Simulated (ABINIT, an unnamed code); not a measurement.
# Mo (Im-3m): electron-phonon coupling

Aim: phonons of metallic Mo (Im-3m) and how strongly they couple to the electrons.

Program: ABINIT 10.8.3. Level of theory: DFT PBE, scalar-relativistic, plane waves, PseudoDojo norm-conserving pseudopotentials. Results are calculated unless marked as measured.

## Step 1: Starting point

Symmetry: Im-3m, No. 229, cubic system. Conventional cell: a = 3.147 Å, b = 3.147 Å, c = 3.147 Å, α = 90.00°, β = 90.00°, γ = 90.00°. Nearest to Mo lie 8 Mo at 2.73 Å.

## Step 2: A probe with smearing

A first run with smearing and empty bands tells whether the crystal has a gap, which decides between fixed occupations and smearing later on.

probe.abi reads:

```
# ground state
tolvrs 1.0d-08
prtden 1
prtwf 1

# basis, mesh and filling
ecut 36.0
ngkpt 8 8 8
nshiftk 1
shiftk 0.0 0.0 0.0
istwfk *1
occopt 7
tsmear 0.005
nband 13
nstep 100
diemac 9.0
prtebands 0
prtgsr 0

# cell and atoms
acell 3*1.0 Angstrom
rprim 
    -1.573415 1.573415 1.573415
    1.573415 -1.573415 1.573415
    1.573415 1.573415 -1.573415
ntypat 1
znucl 42
natom 1
typat 1
xred 
    0.0 0.0 0.0
pp_dirpath "./pseudo"
pseudos "Mo.upf"
```

Started as:

```console
$ OMP_NUM_THREADS=1 mpirun -n 4 abinit probe.abi > probe.log
```

Numbers of over 12 decimals in the logs are rounded to 6 here.

probe.abo, the main output file:

```text
[banners, grids, parts of the stress and lines that vanish by symmetry left out]
- input  file    -> probe.abi
- output file    -> probe.abo
- root for input  files -> probei
[...]
Symmetries : space group Im -3 m (#229); Bravais cI (body-center cubic)
[...]
mpw =        1094          nfft =       27000          nkpt =          29
[...]
== DATASET  1 ==================================================================
[...]
cutoff_energies: {ecut:  36.0, pawecutdg:  -1.0, }
[...]
ETOT  1  -70.235672926810    -7.024E+01 1.224E-01 1.016E+02
 ETOT  2  -70.270530204129    -3.486E-02 7.007E-03 3.117E+01
 ETOT  3  -70.277712047010    -7.182E-03 1.444E-02 3.729E-03
 ETOT  4  -70.277715170280    -3.123E-06 6.971E-04 6.747E-05
 ETOT  5  -70.277715185210    -1.493E-08 9.217E-04 1.983E-07
 ETOT  6  -70.277715185240    -3.054E-11 1.326E-04 2.555E-10
 At SCF step    6       vres2   =  2.55E-10 < tolvrs=  1.00E-08 =>converged.
[...]
sigma(1 1)= -1.28347867E-04  sigma(3 2)=  0.00000000E+00
  sigma(2 2)= -1.28347867E-04  sigma(3 1)=  0.00000000E+00
  sigma(3 3)= -1.28347867E-04  sigma(2 1)=  0.00000000E+00
[...]
convergence: {deltae: -3.054E-11, res2:  2.555E-10, residm:  1.326E-04, diffor: null, }
etotal    :  -7.02777152E+01
[...]
sigma(1 1)= -1.28347867E-04  sigma(3 2)=  0.00000000E+00
  sigma(2 2)= -1.28347867E-04  sigma(3 1)=  0.00000000E+00
  sigma(3 3)= -1.28347867E-04  sigma(2 1)=  0.00000000E+00
[...]
- sigma(1 1)= -3.77612461E+00  sigma(3 2)=  0.00000000E+00
- sigma(2 2)= -3.77612461E+00  sigma(3 1)=  0.00000000E+00
- sigma(3 3)= -3.77612461E+00  sigma(2 1)=  0.00000000E+00
[...]
fcart     -0.0000000000E+00 -0.0000000000E+00 -0.0000000000E+00
           strten     -1.2834786659E-04 -1.2834786659E-04 -1.2834786659E-04
================================================================================

[key lines of the parts left out:]
pressure_GPa:   3.7761E+00
```

The job ended after 4 s (4 MPI ranks of Intel Xeon Platinum 8488C (Sapphire Rapids), shared host).

This step gave:

| Quantity | Value |
| --- | --- |
| volume per atom | 15.58 Å³ |
| pressure | 3.776 GPa |
| gap on the k-mesh | 0 eV |

No gap opens on this mesh, so smearing is kept; the printed pressure holds the stress of the finite basis too.

## Step 3: Relaxation

The harmonic expansion needs vanishing forces, and a free crystal bears no stress, so cell and atoms are brought to rest. Stress is more sensitive to the basis than forces are: the last 3 Ha under the cutoff are smoothed with ecutsm, and the cutoff is raised above that of the later runs.

relax.abi reads:

```
# relaxation
ionmov 2
optcell 2
dilatmx 1.08
ntime 40
tolmxf 1.0d-05
tolvrs 1.0d-14
prtwf 0
prtden 0
chksymtnons 0

# basis, mesh and filling
ecut 44.0
ecutsm 3.0
ngkpt 12 12 12
nshiftk 1
shiftk 0.0 0.0 0.0
istwfk *1
occopt 7
tsmear 0.01
nband 13
nstep 100
diemac 1000000.0
prtebands 0
prtgsr 0

# cell and atoms
acell 3*1.0 Angstrom
rprim 
    -1.573415 1.573415 1.573415
    1.573415 -1.573415 1.573415
    1.573415 1.573415 -1.573415
ntypat 1
znucl 42
natom 1
typat 1
xred 
    0.0 0.0 0.0
pp_dirpath "./pseudo"
pseudos "Mo.upf"
```

Started as:

```console
$ OMP_NUM_THREADS=1 mpirun -n 4 abinit relax.abi > relax.log
```

relax.abo, the main output file:

```text
[banners, grids, parts of the stress and lines that vanish by symmetry left out]
- input  file    -> relax.abi
- output file    -> relax.abo
- root for input  files -> relaxi
[...]
Symmetries : space group Im -3 m (#229); Bravais cI (body-center cubic)
[...]
mpw =        1878          nfft =       46656          nkpt =          72
[...]
== DATASET  1 ==================================================================
[...]
cutoff_energies: {ecut:  44.0, pawecutdg:  -1.0, }
[...]
ETOT  1  -70.235083522683    -7.024E+01 1.894E-01 1.669E+02
 ETOT  2  -70.274634982499    -3.955E-02 2.433E-02 3.565E+01
 ETOT  3  -70.279311839961    -4.677E-03 4.921E-03 4.668E-03
 ETOT  4  -70.279313245572    -1.406E-06 2.815E-03 8.945E-05
 ETOT  5  -70.279313255960    -1.039E-08 1.699E-03 4.029E-07
[...]
At SCF step    8       vres2   =  2.38E-15 < tolvrs=  1.00E-14 =>converged.
[...]
sigma(1 1)= -1.26455360E-04  sigma(3 2)=  0.00000000E+00
  sigma(2 2)= -1.26455360E-04  sigma(3 1)=  0.00000000E+00
  sigma(3 3)= -1.26455360E-04  sigma(2 1)=  0.00000000E+00
[...]
convergence: {deltae: -1.180E-12, res2:  2.377E-15, residm:  5.733E-04, diffor: null, }
etotal    :  -7.02793133E+01
[...]
ETOT  1  -70.278920423697    -7.028E+01 2.224E-04 3.893E+00
[...]
At SCF step    8       vres2   =  3.22E-16 < tolvrs=  1.00E-14 =>converged.
[...]
sigma(1 1)= -2.19595767E-05  sigma(3 2)=  0.00000000E+00
  sigma(2 2)= -2.19595767E-05  sigma(3 1)=  0.00000000E+00
  sigma(3 3)= -2.19595767E-05  sigma(2 1)=  0.00000000E+00
[...]
convergence: {deltae:  5.116E-13, res2:  3.216E-16, residm:  2.420E-06, diffor: null, }
etotal    :  -7.02794018E+01
[...]
ETOT  1  -70.279382583027    -7.028E+01 2.994E-06 1.774E-01
[...]
At SCF step    7       vres2   =  1.25E-15 < tolvrs=  1.00E-14 =>converged.
[...]
sigma(1 1)= -3.92294455E-07  sigma(3 2)=  0.00000000E+00
  sigma(2 2)= -3.92294455E-07  sigma(3 1)=  0.00000000E+00
  sigma(3 3)= -3.92294455E-07  sigma(2 1)=  0.00000000E+00
[...]
convergence: {deltae: -2.132E-12, res2:  1.248E-15, residm:  1.422E-07, diffor: null, }
etotal    :  -7.02794046E+01
[...]
ETOT  1  -70.279404626936    -7.028E+01 2.468E-07 5.901E-05
[...]
ETOT  5  -70.279404634280     8.527E-14 4.009E-08 1.296E-13
 ETOT  6  -70.279404634280    -5.969E-13 2.706E-08 5.389E-16
 At SCF step    6       vres2   =  5.39E-16 < tolvrs=  1.00E-14 =>converged.
[...]
sigma(1 1)= -1.25066359E-09  sigma(3 2)=  0.00000000E+00
  sigma(2 2)= -1.25066358E-09  sigma(3 1)=  0.00000000E+00
  sigma(3 3)= -1.25066359E-09  sigma(2 1)=  0.00000000E+00
[...]
convergence: {deltae: -5.969E-13, res2:  5.389E-16, residm:  2.706E-08, diffor: null, }
etotal    :  -7.02794046E+01
[...]
At Broyd/MD step   4, gradients are converged :
[...]
sigma(1 1)= -1.25066359E-09  sigma(3 2)=  0.00000000E+00
  sigma(2 2)= -1.25066358E-09  sigma(3 1)=  0.00000000E+00
  sigma(3 3)= -1.25066359E-09  sigma(2 1)=  0.00000000E+00
[...]
- sigma(1 1)= -3.67957932E-05  sigma(3 2)=  0.00000000E+00
- sigma(2 2)= -3.67957928E-05  sigma(3 1)=  0.00000000E+00
- sigma(3 3)= -3.67957931E-05  sigma(2 1)=  0.00000000E+00
[...]
fcart     -0.0000000000E+00 -0.0000000000E+00 -0.0000000000E+00
           strten     -1.2506635901E-09 -1.2506635762E-09 -1.2506635866E-09
================================================================================

[key lines of the parts left out:]
pressure_GPa:   3.6796E-05
Total energy (etotal) [Ha]= -7.02794046342803E+01
```

Elapsed: 40 s, on 4 MPI ranks.

The steps of the relaxation:

| step | energy less that of the first step (eV) | largest force (eV/Å) | volume (Å³) |
| --- | --- | --- | --- |
| 1 | 0.0000 | 0.0000 | 15.58 |
| 2 | -0.0024 | 0.0000 | 15.76 |
| 3 | -0.0025 | 0.0000 | 15.80 |
| 4 | -0.0025 | 0.0000 | 15.80 |

| conventional cell, symmetrised | before | after | change |
| --- | --- | --- | --- |
| a (Å) | 3.147 | 3.161 | +0.5 % |
| b (Å) | 3.147 | 3.161 | +0.5 % |
| c (Å) | 3.147 | 3.161 | +0.5 % |
| volume (Å³/atom) | 15.58 | 15.80 | +1.4 % |

The relaxed structure:

```xyz
1
Lattice="-1.5807 1.5807 1.5807 1.5807 -1.5807 1.5807 1.5807 1.5807 -1.5807" Properties=species:S:1:pos:R:3 pbc="T T T"
Mo    0.0000    0.0000    0.0000
```

This step gave:

```
volume per atom : 15.80 Å³
pressure        : 3.68e-5 GPa
```

The volume changes by +1.4 % in this run and stands +1.4 % from the first cell.

## Step 4: Self-consistent run for the response

The response is built on these wavefunctions, so the potential is converged far more tightly than an energy would need. Smearing stays on, as the first look found no gap above 0.3 eV.

gs.abi reads:

```
# ground state
tolvrs 1.0d-16
prtden 1
prtwf 1

# basis, mesh and filling
ecut 36.0
ngkpt 12 12 12
nshiftk 1
shiftk 0.0 0.0 0.0
istwfk *1
occopt 7
tsmear 0.01
nband 13
nstep 100
diemac 1000000.0
prtebands 0
prtgsr 0

# cell and atoms
acell 3*1.0 Angstrom
rprim 
    -1.580678951 1.580678951 1.580678951
    1.580678951 -1.580678951 1.580678951
    1.580678951 1.580678951 -1.580678951
ntypat 1
znucl 42
natom 1
typat 1
xred 
    0.0 0.0 0.0
pp_dirpath "./pseudo"
pseudos "Mo.upf"
```

Started as:

```console
$ OMP_NUM_THREADS=1 mpirun -n 4 abinit gs.abi > gs.log
```

gs.abo, the main output file:

```text
[banners, grids, parts of the stress and lines that vanish by symmetry left out]
- input  file    -> gs.abi
- output file    -> gs.abo
- root for input  files -> gsi
[...]
Symmetries : space group Im -3 m (#229); Bravais cI (body-center cubic)
[...]
mpw =        1144          nfft =       27000          nkpt =          72
[...]
== DATASET  1 ==================================================================
[...]
cutoff_energies: {ecut:  36.0, pawecutdg:  -1.0, }
[...]
ETOT  1  -70.234266396380    -7.023E+01 1.480E-01 1.016E+02
 ETOT  2  -70.273901157364    -3.963E-02 2.074E-01 2.341E+01
 ETOT  3  -70.279266967927    -5.366E-03 1.213E-02 2.797E-03
 ETOT  4  -70.279269127092    -2.159E-06 1.454E-03 9.515E-05
 ETOT  5  -70.279269147450    -2.036E-08 8.601E-04 3.334E-07
 ETOT  6  -70.279269147513    -6.384E-11 5.595E-04 2.421E-10
 ETOT  7  -70.279269147514    -6.253E-13 3.115E-04 9.676E-12
 ETOT  8  -70.279269147512     1.947E-12 2.589E-04 8.763E-16
 ETOT  9  -70.279269147511     1.066E-12 1.612E-04 1.523E-17
 At SCF step    9       vres2   =  1.52E-17 < tolvrs=  1.00E-16 =>converged.
[...]
sigma(1 1)=  1.93204806E-05  sigma(3 2)=  0.00000000E+00
  sigma(2 2)=  1.93204806E-05  sigma(3 1)=  0.00000000E+00
  sigma(3 3)=  1.93204806E-05  sigma(2 1)=  0.00000000E+00
[...]
convergence: {deltae:  1.066E-12, res2:  1.523E-17, residm:  1.612E-04, diffor: null, }
etotal    :  -7.02792691E+01
[...]
sigma(1 1)=  1.93204806E-05  sigma(3 2)=  0.00000000E+00
  sigma(2 2)=  1.93204806E-05  sigma(3 1)=  0.00000000E+00
  sigma(3 3)=  1.93204806E-05  sigma(2 1)=  0.00000000E+00
[...]
- sigma(1 1)=  5.68428165E-01  sigma(3 2)=  0.00000000E+00
- sigma(2 2)=  5.68428165E-01  sigma(3 1)=  0.00000000E+00
- sigma(3 3)=  5.68428165E-01  sigma(2 1)=  0.00000000E+00
[...]
fcart     -0.0000000000E+00 -0.0000000000E+00 -0.0000000000E+00
           strten      1.9320480643E-05  1.9320480643E-05  1.9320480643E-05
================================================================================

[key lines of the parts left out:]
pressure_GPa:  -5.6843E-01
```

Run time: 8.5 s. Hardware: 4 MPI ranks.

Read from the output:

```yaml
pressure: -0.5684 GPa
```

The cell stands at -0.57 GPa: the relaxation ran with a smoothed and higher cutoff, and the difference is a stress of the finite basis.

(Continued in part 2 of 6.)

[Host names and launcher messages were left out of these logs when they were recorded.]

[Logs are printed without paths, hosts, clocks, repeated set-up lines and the standing remarks that a program may print on its own settings, such as how far it seeks lower states.]

[Hosts, paths, dates, database ids (printed as entryN), source tags and the programs' standing remarks are cut or masked in the printed files.]
